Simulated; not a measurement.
# Charge state −1 of H_i (bond centre, by O) in K2MoO4 (C2/m), part 2 of 2

Aim: the structure, spin and electronic states of H_i (bond centre, by O) in K2MoO4 (C2/m) with charge −1. The model is a cell of 56 host atoms with 1 H put in.

Plane-wave PAW DFT, PBEsol; relaxation and single points of a defect supercell at fixed charge in a uniform background.

So far: Starting point; Relaxing the atoms, PBEsol.

## 2. Relaxing the atoms, PBEsol (continued)

Level of this step: plane-wave PAW DFT, PBEsol; relaxation of all atoms of a defect supercell at fixed charge in a uniform background.

Relaxation path (22 of 25):

```csv
step,energy less that of the first step (eV),largest force component (eV/Å)
1,0.0000,63.7678
2,-14.5035,14.6978
3,-18.4645,7.7618
4,-19.9684,2.3109
6,-20.7107,1.8536
7,-20.8905,0.7461
8,-20.7823,0.7583
9,-20.9503,0.2699
10,-20.9501,0.3632
11,-20.9654,0.1260
12,-20.9734,0.1321
14,-20.9907,0.1684
15,-20.9960,0.2586
16,-20.9998,0.2716
17,-20.9937,0.0991
18,-21.0063,0.0615
19,-21.0071,0.0687
20,-21.0090,0.0280
22,-21.0079,0.0760
23,-21.0098,0.0253
24,-21.0100,0.0203
25,-21.0102,0.0092
```

Relaxation steps 8, 10, 17, 22 were tried and not accepted.

The atoms that moved most (Å, from the sites as typed, ahead of the random displacement, the mean shift of all atoms taken out):

```csv
atom,dx,dy,dz,length
Mo23,-0.008,0.460,0.678,0.819
O29,0.037,-0.423,-0.465,0.629
H57,-0.107,-0.299,-0.509,0.600
O36,-0.043,0.274,0.470,0.545
O55,0.100,-0.315,0.066,0.337
O43,-0.068,-0.253,0.147,0.300
K5,0.183,0.181,-0.089,0.273
K1,0.040,-0.235,-0.119,0.267
```

The largest force component ends at 0.0092 eV/Å, within the tolerance of 0.02 eV/Å. The energy fell by 21.01 eV, counted from the randomly displaced start.

Neighbours of H57 at the end:

```csv
atom,distance (Å)
O29,0.984
Mo23,2.251
K14,2.623
O43,2.688
K5,2.757
O55,2.758
O36,2.783
K9,2.903
```

## 3. Single point on the relaxed structure

The relaxed structure is kept and the sampling changed to a 2×2×2 shifted mesh. This run also reports how far each state near the gap is spread.

The sampling is now a 2×2×2 shifted mesh.

The input, qm1.point/input.yaml:

```yaml
crystal:
  checkpoint: "../qm1.relax_smeared.run"
  host: checkpoint
total_charge: -1
basis:
  ecutwfc: 420
  xc_grid: 2
hamiltonian:
  xc: pbesol
kpoints:
  mp_grid: { grid: [2, 2, 2], shift: [0.5, 0.5, 0.5] }
scf:
  occupations: { method: fermi_dirac, width: 0.01 }
  max_iter: 60
output:
  forces: true
  eigenvalues: true
  charged_corrections:
    epsilon: [2.71, 2.75, 2.72]
    static_epsilon: [[6.43, 0.0, -0.24], [0.0, 13.84, 0.0], [-0.24, 0.0, 5.46]]
    defect_position: [0.436133, 0.714567, 0.4445]
  eigenstates: { localisation: true }
  populations: true
  band_densities: [{ bands: [v1, v1] }, { bands: [c1, c1] }]
  write_density: true
  write_potential: true
  volumetric_format: npy
checkpoint:
  read: "../qm1.relax_smeared.run"
  write: "../qm1.point.run"
  compress: false
  write_wavefunctions: false
  write_every: 100000
```

On the command line:

```console
$ dft run input.yaml --threads 4 --pin off --max-ram 7536MiB --backend cpu --events-out ev --progress --plain --runs-dir out
```

Numbers of over 12 decimals in the logs are rounded to 6 here.

The program printed:

```text
[...]
crystal.checkpoint: the structure is that of <dir>, a `relax` run, at its step 25: its result, under pbesol at a charge of -1 e; 57 atoms read, 0 with a starting moment; crystal.structure_sha256 for this input is
[...]
Crystal: 57 atoms, lattice volume = 1005.578 Å³
Basis set: ecut = 420 eV, 19613 PW (Γ), exchange–correlation on 144×160×192 points (8 copies of the dense FFT grid, shifted against one another)
Bands: 282, of which v1, the nominal top of the filled ones, is band 225 counted from 1 (224 counted from 0)
Symmetry: 1 space group operations
[...]
k-points: 4 of 8 (time reversal used)
[...]
Stability of the state it starts from, as read at its close in the unpolarized treatment: not read negative (Ritz values of 1 − χ₀K, real part plus size of imaginary part, from 1.0 to 1.3, by its mixing steps under no symmetry)
[...]
iter 1 solved again at ethr=2.13e-7 eV; its pass at ethr=3.10e-3 eV (dr2=9.59e-4 eV) is discarded
[...]
SCF iter   7: F=-81427.293483 eV  HF=-81427.293483 eV  |F-HF|=2.65e-9  |Δ(HF+E_count)|=   1.35e-8  Δρ=7.64e-7  dr2=7.63e-9  ethr=2.22e-11  ⟨swp⟩=7.0  Hψ=5832  notcnv=0
SCF 1 converged in 7 iterations: F = -81427.293483 eV  dr2 = 7.63e-9
[...]
SCF converged after 7 iterations
Free energy (F): -81427.293483 eV
[...]
Internal energy: -81427.293483 eV  (E = F + TS)
E sigma→0 (E₀):  -81427.293483 eV
Fermi energy:    7.040444 eV
[...]
--- Forces (eV/Å), atoms counted from 1 ---
  atom   1  K     -0.00213843     0.00012592    -0.00132988
  atom   2  K     -0.00301155     0.00122272     0.00105054
  [... 2 atoms left out ...]
  atom   5  K      0.00224607     0.00102104     0.00151312
  [... 3 atoms left out ...]
  atom   9  K      0.00071665    -0.00000439     0.00120411
  [... 4 atoms left out ...]
  atom  14  K     -0.00094187     0.00770234     0.00344820
  [... 8 atoms left out ...]
  atom  23  Mo    -0.00580538    -0.00698136    -0.01148638
  [... 1 atom left out ...]
  atom  25  O      0.00662070    -0.00585738    -0.00058160
  [... 3 atoms left out ...]
  atom  29  O     -0.00672446     0.00583535     0.00345062
  [... 6 atoms left out ...]
  atom  36  O     -0.00644035     0.00941354     0.00415177
  [... 6 atoms left out ...]
  atom  43  O     -0.00741173     0.00011698    -0.00176605
  [... 11 atoms left out ...]
  atom  55  O      0.01203562    -0.00540453     0.00639995
  [... 1 atom left out ...]
  atom  57  H      0.00177745    -0.00614622    -0.00175756
  max |Σ_I F_I| component: 8.52e-6 eV/Å
--- Charged-cell corrections in eV (Makov–Payne, q = -1.000 e, ε = [2.710, 2.750, 2.720] of the electrons, [[6.430, 0.000, -0.240], [0.000, 13.840, 0.000], [-0.240, 0.000, 5.460]] with the ions) ---
[...]
F Makov-Payne    = n/a  (the rows are of the electrons' constant alone; dft place-levels tells what screens the charge)
[...]
--- Band table (eV) ---
[...]
[... further k-points left out ...]
--- Löwdin populations: 57 sites ---
  site symbol       q [e]
     0      K      8.1871
     1      K      8.1949
  [... 2 atoms left out ...]
     4      K      8.1962
  [... 3 atoms left out ...]
     8      K      8.1980
  [... 4 atoms left out ...]
    13      K      8.1916
  [... 8 atoms left out ...]
    22     Mo     13.0803
  [... 1 atom left out ...]
    24      O      6.6883
  [... 3 atoms left out ...]
    28      O      7.0367
  [... 6 atoms left out ...]
    35      O      6.6767
  [... 6 atoms left out ...]
    42      O      6.7175
  [... 11 atoms left out ...]
    54      O      6.7207
  [... 1 atom left out ...]
    56      H      0.7162
  spilling = 0.006107 (of n_electrons = 450.000000)
--- Band densities, each state counted as filled ---
  window                                       electrons  max residual (eV)  cut levels
  bands: [v1, v1]                               2.000000             3.0e-9           0
  bands: [c1, c1]                               2.000000             1.2e-4           0
```

It took 87 s on 4 threads of Arm Neoverse V1, shared host; peak memory 5 GiB; 5.7 min of CPU time.

Under PBEsol at a 2×2×2 shifted mesh the largest force component on this structure is 0.02 eV/Å.

From eigenstates.tsv, first k-point; energies on the run's zero. The participation number counts the atoms that a state is spread over, of 57; bands count from 0.

```csv
spin,band,energy (eV),occupation,participation,largest share on,share
both,219,3.361,2.00,8.9,O52,0.21
both,220,3.380,2.00,15.2,O52,0.11
both,221,3.467,2.00,6.7,O38,0.27
both,222,4.966,2.00,1.6,O29,0.78
both,223,5.061,2.00,1.6,O29,0.78
both,224,6.337,2.00,3.1,Mo23,0.54
both,225,7.747,0.00,2.8,Mo23,0.56
both,226,7.868,0.00,16.1,Mo19,0.15
both,227,7.879,0.00,3.6,Mo23,0.49
both,228,7.957,0.00,9.0,Mo19,0.25
both,229,7.985,0.00,11.2,Mo19,0.21
```

Under PBEsol at the first k-point of a 2×2×2 shifted mesh, the highest filled state is spread over 3 of 57 atoms, and the lowest empty one, 1.41 eV above it, is spread over 3 of 57 atoms.

Valence electrons by atom (Löwdin), nearest atoms first, with the excess over far atoms of the same element, which can also hold differences between inequivalent host sites (the log counts sites from 0):

```csv
atom,distance from the centre (Å),electrons,excess
H57,0.60,0.716,-
O29,1.51,7.037,0.323
Mo23,1.67,13.080,0.608
O55,2.24,6.721,0.007
O43,2.31,6.718,0.004
O36,2.44,6.677,-0.037
K9,2.89,8.198,0.006
K5,2.91,8.196,0.005
```

Smooth density of the highest filled band in the ac plane at fractional y = 0.715, through the centre, with atoms of Mo and O and H within 0.45 Å of it.

Values in Å⁻³, 13 rows by 16 columns, each cell a mean:
```
0.00 0.00 0.00 0.00 0.00 0.00 0.00 0.00 0.00 0.00 0.00 0.00 0.00 0.00 0.00 0.00
0.00 0.00 0.00 0.00 0.00 0.00 0.00 0.00 0.00 0.00 0.00 0.00 0.00 0.00 0.00 0.00
0.00 0.00 0.00 0.00 0.00 0.00 0.00 0.00 0.00 0.00 0.00 0.00 0.00 0.00 0.00 0.00
0.00 0.00 0.00 0.00 0.00 0.00 0.00 0.00 0.00 0.00 0.00 0.00 0.00 0.00 0.00 0.00
0.00 0.00 0.00 0.00 0.00 0.00 0.00 0.00 0.00 0.00 0.00 0.00 0.00 0.01 0.00 0.00
0.00 0.00 0.00 0.00 0.00 0.00 0.00 0.01 0.00 0.02 0.03 0.08 0.04 0.01 0.00 0.00
0.00 0.00 0.00 0.00 0.00 0.01 0.01 0.10 0.30 0.25 0.24 0.27 0.09 0.02 0.00 0.00
0.00 0.00 0.01 0.05 0.13 0.14 0.01 0.07 0.17 0.06 0.04 0.03 0.02 0.01 0.00 0.00
0.00 0.00 0.00 0.01 0.02 0.00 0.00 0.00 0.01 0.00 0.01 0.00 0.00 0.00 0.00 0.00
0.00 0.00 0.00 0.00 0.00 0.00 0.00 0.00 0.00 0.00 0.00 0.00 0.00 0.00 0.00 0.00
0.00 0.00 0.00 0.00 0.00 0.00 0.00 0.00 0.00 0.00 0.00 0.00 0.00 0.00 0.00 0.00
0.00 0.00 0.00 0.00 0.00 0.00 0.00 0.00 0.00 0.00 0.00 0.00 0.00 0.00 0.00 0.00
0.00 0.00 0.00 0.00 0.00 0.00 0.00 0.00 0.00 0.00 0.00 0.00 0.00 0.00 0.00 0.00
```
Columns run along a (9.6 Å), rows up along c (13.7 Å). Atoms in or near the plane, at fractional coordinates: Mo at (0.60, 0.48), Mo at (0.53, 0.98), O at (0.29, 0.41), O at (0.36, 0.92), O at (0.63, 0.33), O at (0.65, 0.88), O at (0.87, 0.14), H at (0.39, 0.44).

Smooth density of the lowest empty band in the ac plane at fractional y = 0.715, through the centre, with atoms of Mo and O and H within 0.45 Å of it.

Values in Å⁻³, 13 rows by 16 columns, each cell a mean:
```
0.00 0.00 0.00 0.00 0.00 0.00 0.00 0.00 0.00 0.00 0.00 0.00 0.00 0.00 0.00 0.00
0.00 0.00 0.00 0.00 0.00 0.00 0.00 0.00 0.00 0.00 0.00 0.00 0.00 0.00 0.00 0.00
0.00 0.00 0.00 0.00 0.00 0.00 0.00 0.00 0.00 0.00 0.00 0.00 0.00 0.00 0.00 0.00
0.00 0.00 0.00 0.00 0.00 0.00 0.00 0.00 0.00 0.00 0.00 0.00 0.00 0.00 0.00 0.00
0.00 0.00 0.00 0.00 0.00 0.00 0.00 0.00 0.00 0.00 0.00 0.00 0.00 0.00 0.00 0.00
0.00 0.00 0.00 0.00 0.00 0.00 0.00 0.00 0.01 0.01 0.08 0.03 0.00 0.00 0.00 0.00
0.00 0.00 0.00 0.00 0.00 0.00 0.00 0.00 0.08 0.23 0.28 0.05 0.00 0.00 0.00 0.00
0.00 0.00 0.00 0.00 0.00 0.00 0.00 0.01 0.04 0.05 0.01 0.01 0.00 0.00 0.00 0.00
0.00 0.00 0.00 0.00 0.00 0.00 0.00 0.00 0.01 0.04 0.03 0.03 0.01 0.00 0.00 0.00
0.00 0.00 0.00 0.00 0.00 0.00 0.00 0.00 0.00 0.00 0.00 0.00 0.00 0.00 0.00 0.00
0.00 0.00 0.00 0.00 0.00 0.00 0.00 0.00 0.00 0.00 0.00 0.00 0.00 0.00 0.00 0.00
0.00 0.00 0.00 0.00 0.00 0.00 0.00 0.00 0.00 0.00 0.00 0.00 0.00 0.00 0.00 0.00
0.00 0.00 0.00 0.00 0.00 0.00 0.00 0.00 0.00 0.00 0.00 0.00 0.00 0.00 0.00 0.00
```
Columns run along a (9.6 Å), rows up along c (13.7 Å). Atoms in or near the plane, at fractional coordinates: Mo at (0.60, 0.48), Mo at (0.53, 0.98), O at (0.29, 0.41), O at (0.36, 0.92), O at (0.63, 0.33), O at (0.65, 0.88), O at (0.87, 0.14), H at (0.39, 0.44).

Electrostatic potential energy in the ac plane at fractional y = 0.715, through the centre, with atoms of Mo and O and H within 0.45 Å of it. With pseudopotentials it is smooth inside the atoms' cores, unlike the true potential.

Ten even steps from '_' (-43 eV) to '@' (10 eV), each cell a mean:
```
%%@@@@@@@@@@@@@@@@##****::______..**@@@@@@@@@@@@@@%%**
@@@@@@@@@@@@@@@@==____--==..__..==++##@@@@@@@@@@@@@@@@
@@@@@@@@@@@@@@@@**----##%%######--__..++@@@@@@@@@@@@@@
@@%%##**##%%@@@@@@@@@@@@@@@@@@@@**----##@@@@@@@@@@@@@@
%%##++==++##@@@@@@@@@@@@@@@@@@@@@@@@@@@@@@@@@@@@@@@@@@
@@%%##**##%%@@@@@@@@@@@@@@@@@@@@@@@@@@@@@@@@@@@@@@@@@@
@@@@@@@@@@@@@@@@@@@@@@@@@@@@@@@@@@@@@@@@@@@@@@%%@@@@@@
@@@@@@@@@@@@@@@@@@@@@@@@@@@@@@@@@@@@@@@@@@@@##==++%%@@
##%%%%**==##@@@@@@@@@@@@@@@@@@@@@@@@@@@@@@@@@@######**
..++%%##**%%@@@@@@@@@@@@@@@@@@@@@@@@@@@@@@@@@@%%##--..
::++%%@@@@@@@@@@@@@@@@@@@@@@%%**++**%%@@@@@@@@%%**--..
**%%@@@@@@@@@@@@@@@@@@@@@@%%==______--%%@@@@@@@@%%##++
@@@@@@@@@@@@@@@@%%@@@@@@@@##::______::##@@@@@@@@@@@@%%
@@@@@@@@@@@@**::..==--##@@%%**--..--**%%@@@@@@@@@@@@@@
@@@@@@@@@@@@++::::++%%@@@@@@@@%%++--**@@@@@@@@@@@@@@@@
%%##****%%@@@@@@@@@@@@@@@@@@@@%%--..==%%@@@@@@@@@@@@@@
%%++----**%%@@@@@@@@@@@@@@@@@@@@%%##@@@@@@@@@@@@@@@@@@
%%##****%%@@@@@@@@@@%%%%@@@@@@@@@@@@@@@@@@@@@@@@@@@@@@
@@@@@@@@@@@@@@@@@@@@%%%%@@@@@@@@@@@@@@@@@@@@@@%%%%@@@@
@@@@@@@@@@@@@@@@@@@@@@@@@@@@@@@@@@@@@@@@@@@@##--::**@@
####%%##++**@@@@@@@@@@@@@@@@@@@@@@@@@@@@@@@@%%++++####
..==##**==++@@@@@@@@@@@@@@@@@@@@@@@@@@@@@@@@@@@@##==..
__--##%%@@@@@@@@@@@@@@@@%%%%####%%@@@@@@@@@@@@@@##--__
++##%%@@@@@@@@@@@@@@@@%%++::....==%%@@@@@@@@@@@@%%##++
```
Columns run along a (9.6 Å; values clipped at the 3rd and 97th percentile), rows up along c (13.7 Å). Atoms in or near the plane, at fractional coordinates: Mo at (0.60, 0.48), Mo at (0.53, 0.98), O at (0.29, 0.41), O at (0.36, 0.92), O at (0.63, 0.33), O at (0.65, 0.88), O at (0.87, 0.14), H at (0.39, 0.44).

From the caveats of place-levels on the PBEsol run of this state at a 2×2×2 shifted mesh, each cut to its opening words:

- charge −1: the far atoms show a dipole or second moment of the defect's charge, for which the correction takes or leaves out 0.082 eV: further moments aren't read, and [...]
- charge −1: its displacements don't fall off away from the defect: farther atoms stand 0.104 Å off the host's places

## 4. Results

```json
{"charge": "−1", "total moment": "none, the run has no spin polarisation", "energy over the lowest state of this charge, uncorrected": "0.27 eV", "energy gained in the first finished relaxation of this state as set up": "21.01 eV, from the start as set up", "largest displacement from the places given at the start": "0.82 Å", "neighbours of H57": "O 0.98, Mo 2.25, K 2.62, O 2.69, K 2.76, O 2.76, O 2.78 Å", "highest filled state at the first k-point": "spread over 3 of 57 atoms", "lowest empty state at the first k-point": "1.41 eV above it, spread over 3 of 57 atoms"}
```

In words: At charge −1 the cell relaxes by 21.01 eV from its start (a figure that depends in part on that start) in its first finished relaxation; after the last one (PBEsol) atoms stand up to 0.82 Å from the places given at the start; at the first k-point the highest filled state is spread over 3 of 57 atoms and the lowest empty one lies 1.41 eV above it. place-levels (PBEsol) holds charge −1 at 2 μB (lowest) and 0 μB (0.38 eV over the lowest), and puts (0/−1) at 4.33 eV (with band filling) above the valence top, with a gap of 4.33 eV. Another run of this charge, with another spin or start, lies 0.27 eV lower under PBEsol at a 2×2×2 shifted mesh, so this is not the ground state. The energy fell by 21.010 eV from the randomly displaced start; against the sites as typed, Mo23 ends farthest off, by 0.82 Å, once the mean shift is taken out. H57 ends 0.60 Å from where it was put, so the defect's name tells the start alone. Fixed occupations did not converge here, and a width of 0.01 eV did. Keep in mind: PBEsol makes the gap too small and tends to spread out bound carriers.

[Logs are printed without paths, hosts, clocks, repeated set-up lines and the standing remarks that a program may print on its own settings, such as how far it seeks lower states.]

[Hosts, paths, dates, database ids (printed as entryN), source tags and the programs' standing remarks are cut or masked in the printed files.]

[A defect's name tells the site on which it was built; relaxed atoms can leave that site.]

[For some hosts the program warned that the k-mesh of the response run may be too coarse for force constants and the static dielectric constant; such warnings are not shown here.]
